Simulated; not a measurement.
# Au_Sr (0) in a 54-atom cell of SrO (Fm-3m), part 2 of 2

How does the lattice of SrO (Fm-3m) respond to Au_Sr at charge 0, and which states lie at the filling edge? The model is a cell of 54 host atoms with 1 Sr taken out and 1 Au put in.

Plane-wave PAW DFT, r2SCAN; relaxation and single points of a defect supercell.

So far: Set-up; Relaxation, r2SCAN.

## 3. Levels and charges at this geometry

Level of this step: plane-wave PAW DFT, r2SCAN; single point of a neutral defect supercell on the structure relaxed with r2SCAN; PAW set soft_1.

The relaxed structure is kept and the sampling changed to a 2×2×2 shifted mesh. This run also reports how far each state near the gap is spread, and the spin density at the nuclei.

The sampling is now a 2×2×2 shifted mesh.

The input, q0_M1.point/input.yaml:

```yaml
crystal:
  checkpoint: "../q0_M1.relax.run"
  host: checkpoint
basis:
  ecutwfc: 500
  xc_grid: 2
hamiltonian:
  xc: r2scan
  pseudopotentials: { kind: paw, paw: { folder: soft_1 } }
kpoints:
  mp_grid: { grid: [2, 2, 2], shift: [0.5, 0.5, 0.5] }
magnetization:
  spin_polarized: true
  initial_magnetization: 1
  spin_locking: { lock_magnetization: hard }
scf:
  occupations: { method: fermi_dirac, width: 0.01 }
  max_iter: 80
output:
  forces: true
  eigenvalues: true
  charged_corrections:
    epsilon: 3.86
    static_epsilon: 21.43
    defect_position: [0.5, 0.5, 0.5]
  eigenstates: { localisation: true }
  populations: true
  efg: {}
checkpoint:
  read: "../q0_M1.relax.run"
  write: "../q0_M1.point.run"
  compress: false
  write_wavefunctions: false
  write_every: 100000
```

On the command line:

```bash
dft run input.yaml --threads 4 --pin off --max-ram 15073MiB --backend cpu --events-out ev --progress --plain --runs-dir out
```

Numbers of over 12 decimals in the logs are rounded to 6 here.

The log of the run:

```text
[...]
crystal.checkpoint: the structure is that of <dir>, a `relax` run, at its step 17: its result, under r2scan at a charge of 0 e; 54 atoms read, 0 with a starting moment; crystal.structure_sha256 for this input is
Sr, Au: output.efg is read without spin–orbit coupling, which moves field gradients at and beside such atoms by some per cent and up to a factor of two; PAW files take it under magnetization.noncollinear and magnetization.spin_orbit
[...]
Crystal: 54 atoms, lattice volume = 927.516 Å³
Basis set: ecut = 500 eV, 23505 PW (Γ), exchange–correlation on 160×160×160 points (8 copies of the dense FFT grid, shifted against one another)
Bands: 275, of which v1, the nominal top of the filled ones, is band 221 counted from 1 (220 counted from 0)
Symmetry: 1 space group operations
[...]
k-points: 4 of 8 (time reversal used)
[...]
Stability of the state it starts from, as read at its close in the collinear treatment: not read, because the mixer in use, unlike msr1, does not test its closes by its own steps (another_mixer); its run was given moments
Starting moments: Σ|m| = 1 μB on 54 of 54 sites; this step starts from the density that it was given
[...]
SCF iter   1: F=—  HF=-121034.084240 eV  |F-HF|=—  |Δ(HF+E_count)|=         —  Δρ=3.55e-4 (↑2.66e-4 ↓3.55e-4)  dr2=2.86e-3  dr2_τ=3.86e-5  dr2_m=1.17e-4  M=1.000 μB ∫|m|=1.196 μB  β_m=1.20  ethr=3.01e-7  ⟨swp⟩=10.0  Hψ=20513  notcnv=0  defer=67
eigensolver tolerance schedule calibrated: the retry pair's looser diagonalisation under-reported the residual by θ = 0.54 (0.13/decade); [...]
[...]
SCF iter   2: F=—  HF=-121034.083774 eV  |F-HF|=—  |Δ(HF+E_count)|=   4.66e-4  Δρ=1.45e-4 (↑1.40e-4 ↓1.45e-4)  dr2=4.71e-4  dr2_τ=1.06e-5  dr2_m=1.22e-6  M=1.000 μB ∫|m|=1.196 μB  β_m=1.20  ethr=3.01e-7  ⟨swp⟩=2.0  Hψ=4060  notcnv=0  defer=47  κ⁻¹=1.0e0(r=1)
[...]
SCF iter   8: F=-121034.085493 eV  HF=-121034.085493 eV  |F-HF|=5.82e-10  |Δ(HF+E_count)|=   5.63e-8  Δρ=8.82e-7 (↑8.39e-7 ↓8.82e-7)  dr2=1.66e-8  dr2_τ=3.68e-10  dr2_m=4.87e-10  M=1.000 μB ∫|m|=1.196 μB  ethr=1.27e-11  ⟨swp⟩=15.1  Hψ=11673  notcnv=0
SCF 1 converged in 8 iterations: F = -121034.085493 eV  dr2 = 1.66e-8
[...]
this state was not tested for a lower state beside it, because the mixer in use, unlike msr1, does not test its closes by its own steps (another_mixer; see scf.mixing.algorithm and scf.lower_state_search)
SCF converged after 8 iterations
Magnetization: 1.0000 μB (221.0000 up, 220.0000 down)
Absolute magnetization: 1.1958 μB (∫|ρ↑−ρ↓|, with the PAW one-centre terms)
[...]
Per-site moments (μB) at R_I (Å): [(-9.586931550149698e-6, 1.063673), (0.015790, 1.050372), (-9.916573567693974e-6, 1.064133), [... 51 left out ...]
Free energy (F): -121034.085493 eV
[...]
Internal energy: -121034.085493 eV  (E = F + TS)
E sigma→0 (E₀):  -121034.085493 eV
Fermi energy:    8.527832 (↑ 9.818242, ↓ 8.496079) eV
[...]
--- Forces (eV/Å), atoms counted from 1 ---
  atom   1  Sr     0.00408996    -0.00224854    -0.00195996
  atom   2  O     -0.00172621    -0.00037285    -0.00065468
  [... 8 atoms left out ...]
  atom  11  Sr     0.01227936    -0.00084929    -0.00200536
  [... 15 atoms left out ...]
  atom  27  Au     0.00092471     0.00003226    -0.00002220
  [... 1 atom left out ...]
  atom  29  Sr     0.01151815     0.00301198    -0.00192911
  atom  30  O      0.00245801     0.01053273     0.01265009
  [... 3 atoms left out ...]
  atom  34  O      0.00201612     0.01214939     0.01106748
  [... 1 atom left out ...]
  atom  36  O     -0.00158426    -0.00436685    -0.00375576
  [... 2 atoms left out ...]
  atom  39  Sr    -0.01068728     0.00117040    -0.00077136
  [... 6 atoms left out ...]
  atom  46  O      0.00280521     0.00391926     0.00493578
  [... 1 atom left out ...]
  atom  48  O      0.00034889    -0.01246050    -0.01017984
  [... 3 atoms left out ...]
  atom  52  O      0.00054313    -0.00947359    -0.01307795
  [... 2 atoms left out ...]
  max |Σ_I F_I| component: 8.85e-3 eV/Å
--- PAW observables at the nuclei: V_zz in 10²¹ V/m², potentials from the cell's mean, atoms counted from 1 ---
  [... 20 lines on atoms farther from the defect left out ...]
  atom  11  Sr V_zz =    +3.066243   η = 0.3362   by run symmetry: allowed
            electrostatic potential = -5511.244055 V   contact ρ = 414135.790088 e/Å³   contact ρ_s (e/Å³): all electrons -0.047371, valence -0.045067
  [... 30 lines on atoms farther from the defect left out ...]
  atom  27  Au V_zz =    +1.628863   η = 0.0652   by run symmetry: allowed
[...]
atom  29  Sr V_zz =    +3.022978   η = 0.3433   by run symmetry: allowed
[...]
atom  30  O  V_zz =    +3.885513   η = 0.1137   by run symmetry: allowed
[...]
atom  34  O  V_zz =    +3.912109   η = 0.1133   by run symmetry: allowed
[...]
atom  36  O  V_zz =   +12.339034   η = 0.0001   by run symmetry: allowed
[...]
atom  39  Sr V_zz =    +3.072355   η = 0.3341   by run symmetry: allowed
[...]
atom  46  O  V_zz =   +12.341242   η = 0.0003   by run symmetry: allowed
[...]
atom  48  O  V_zz =    +3.912246   η = 0.1137   by run symmetry: allowed
[...]
atom  52  O  V_zz =    +3.878600   η = 0.1146   by run symmetry: allowed
[...]
--- Band table (eV; the first three rows and the last of 8) ---
[...]
[... further k-points left out ...]
--- Löwdin populations: 54 sites ---
  site symbol       q [e]    m [muB]
     0     Sr      8.3332    -0.0001
     1      O      7.3722     0.0160
  [... 8 atoms left out ...]
    10     Sr      8.3299    -0.0011
  [... 15 atoms left out ...]
    26     Au     18.2875     0.3545
  [... 1 atom left out ...]
    28     Sr      8.3299    -0.0011
    29      O      7.3058     0.1239
  [... 3 atoms left out ...]
    33      O      7.3054     0.1247
  [... 1 atom left out ...]
    35      O      7.1931     0.0882
  [... 2 atoms left out ...]
    38     Sr      8.3299    -0.0011
  [... 6 atoms left out ...]
    45      O      7.1930     0.0882
  [... 1 atom left out ...]
    47      O      7.3054     0.1247
  [... 3 atoms left out ...]
    51      O      7.3059     0.1238
  [... 2 atoms left out ...]
  spilling = 0.017307 (of n_electrons = 441.000000)
```

Wall time 4.5 min (4 threads of Arm Neoverse V2, shared host); peak memory 6.6 GiB.

The column dr2 measures how far the density is from self-consistency, as an energy; F and HF (Harris–Foulkes) agree once it is small.

Under r2SCAN at a 2×2×2 shifted mesh the largest force component on this structure is 0.02 eV/Å.

States next to the filling edge at the first k-point, on the run's own zero (eigenstates.tsv). The participation number counts the atoms that a state is spread over, of 54; bands count from 0.

| spin | band | energy (eV) | occupation | participation | largest share on | share |
| --- | --- | --- | --- | --- | --- | --- |
| down | 214 | 7.431 | 1.00 | 16.3 | O12 | 0.12 |
| down | 215 | 7.437 | 1.00 | 19.9 | Au27 | 0.10 |
| down | 216 | 7.454 | 1.00 | 17.9 | O46 | 0.12 |
| down | 217 | 7.500 | 1.00 | 18.2 | O20 | 0.11 |
| down | 218 | 7.505 | 1.00 | 19.2 | O12 | 0.10 |
| down | 219 | 8.140 | 1.00 | 6.1 | Au27 | 0.25 |
| down | 220 | 8.860 | 0.00 | 5.1 | Au27 | 0.38 |
| down | 221 | 11.610 | 0.00 | 11.1 | Au27 | 0.24 |
| down | 222 | 11.943 | 0.00 | 47.2 | Sr17 | 0.03 |
| down | 223 | 11.950 | 0.00 | 47.9 | Sr17 | 0.03 |
| down | 224 | 11.979 | 0.00 | 41.8 | Sr1 | 0.03 |
| up | 215 | 7.412 | 1.00 | 22.8 | O38 | 0.09 |
| up | 216 | 7.427 | 1.00 | 22.0 | O46 | 0.09 |
| up | 217 | 7.475 | 1.00 | 22.6 | O20 | 0.08 |
| up | 218 | 7.493 | 1.00 | 19.2 | O12 | 0.09 |
| up | 219 | 7.711 | 1.00 | 7.0 | Au27 | 0.23 |
| up | 220 | 8.196 | 1.00 | 6.1 | Au27 | 0.32 |
| up | 221 | 11.425 | 0.00 | 8.8 | Au27 | 0.28 |
| up | 222 | 11.941 | 0.00 | 47.2 | Sr17 | 0.03 |
| up | 223 | 11.949 | 0.00 | 47.9 | Sr17 | 0.03 |
| up | 224 | 11.977 | 0.00 | 42.0 | Sr11 | 0.03 |
| up | 225 | 12.408 | 0.00 | 44.4 | Sr17 | 0.04 |

Under r2SCAN at the first k-point of a 2×2×2 shifted mesh, the highest filled state is spin up, spread over 6 of 54 atoms, and the lowest empty one, 0.66 eV above it, is spin down, spread over 5 of 54 atoms.

Valence electrons by atom (Löwdin), nearest atoms first, with the excess over far atoms of the same element, which can also hold differences between inequivalent host sites (the log counts sites from 0):

```
atom  distance from the centre (Å)  electrons  excess
Au27                          0.01     18.288       -
 O36                          2.18      7.193  -0.180
 O46                          2.19      7.193  -0.180
 O48                          2.77      7.305  -0.068
 O30                          2.78      7.306  -0.068
 O52                          2.78      7.306  -0.068
 O34                          2.79      7.305  -0.068
Sr29                          3.60      8.330   0.000
```

The largest moments in the atoms' spheres: Au27 0.32, O48 0.12, O34 0.12, O30 0.12, O52 0.12, O36 0.07 μB.

Isotropic hyperfine couplings from the contact spin densities (Fermi contact term with core polarisation, no dipolar part), the largest:

```
atom  isotope  distance from the centre (Å)  contact spin density (e/Å³)  A (MHz)
Au27    197Au                          0.01                         18.0    207.9
 O34      17O                          2.79                        0.261    -23.4
 O48      17O                          2.77                        0.261    -23.4
 O30      17O                          2.78                        0.259    -23.2
 O52      17O                          2.78                        0.259    -23.2
 O36      17O                          2.18                        0.197    -17.7
 O46      17O                          2.19                        0.197    -17.7
Sr41     87Sr                          5.19                        0.154     -4.4
Sr13     87Sr                          5.20                        0.153     -4.4
 Sr5     87Sr                          5.19                        0.152     -4.4
```

From the caveats of place-levels on the r2SCAN run of this state at a 2×2×2 shifted mesh, each cut to its opening words:

- charge 0 (1 μB): its alignment with the host at atomic sites is doubtful: the cell is too small to show whether the defect's potential has decayed: take a larger one
- charge 0 (1 μB): flagged: stability check not made

## 4. Summary of results

| Property | Result |
| --- | --- |
| charge | 0 |
| total moment | 1.00 μB, locked in the input |
| energy gained in the first finished relaxation of this state as set up | 0.85 eV, from the randomly displaced start |
| largest displacement from the ideal sites | 0.40 Å |
| neighbours of Au27 | O 2.18, O 2.18, O 2.78, O 2.78, O 2.78, O 2.78 Å |
| move of Au27 off its site | 0.00 Å |
| highest filled state at the first k-point | spin up, spread over 6 of 54 atoms |
| lowest empty state at the first k-point | 0.66 eV above it, spin down, spread over 5 of 54 atoms |
| largest moment in an atom's sphere | 0.32 μB on Au27 |
| largest contact hyperfine coupling | 208 MHz (197Au, Au27) |

What this shows: At charge 0 the cell relaxes by 0.85 eV from its start (a figure that depends in part on that start) in its first finished relaxation; after the last one (r2SCAN) atoms stand up to 0.40 Å from the ideal sites; at the first k-point the highest filled state is spread over 6 of 54 atoms and the lowest empty one lies 0.66 eV above it. place-levels (r2SCAN) holds charge 0 at 1 μB, and puts (+1/0) at 1.03 eV and (0/−1) at 1.09 eV above the valence top, with a gap of 3.80 eV. The energy fell by 0.855 eV from the randomly displaced start; against the sites as typed, O36 ends farthest off, by 0.40 Å, once the mean shift is taken out. Keep in mind: r2SCAN makes the gap too small and tends to spread out bound carriers; spin–orbit coupling, which can matter with heavy atoms, is left out.

[Logs are printed without paths, hosts, clocks, repeated set-up lines and the standing remarks that a program may print on its own settings, such as how far it seeks lower states.]

[Hosts, paths, dates, database ids (printed as entryN), source tags and the programs' standing remarks are cut or masked in the printed files.]

[A defect's name tells the site on which it was built; relaxed atoms can leave that site.]

[For some hosts the program warned that the k-mesh of the response run may be too coarse for force constants and the static dielectric constant; such warnings are not shown here.]
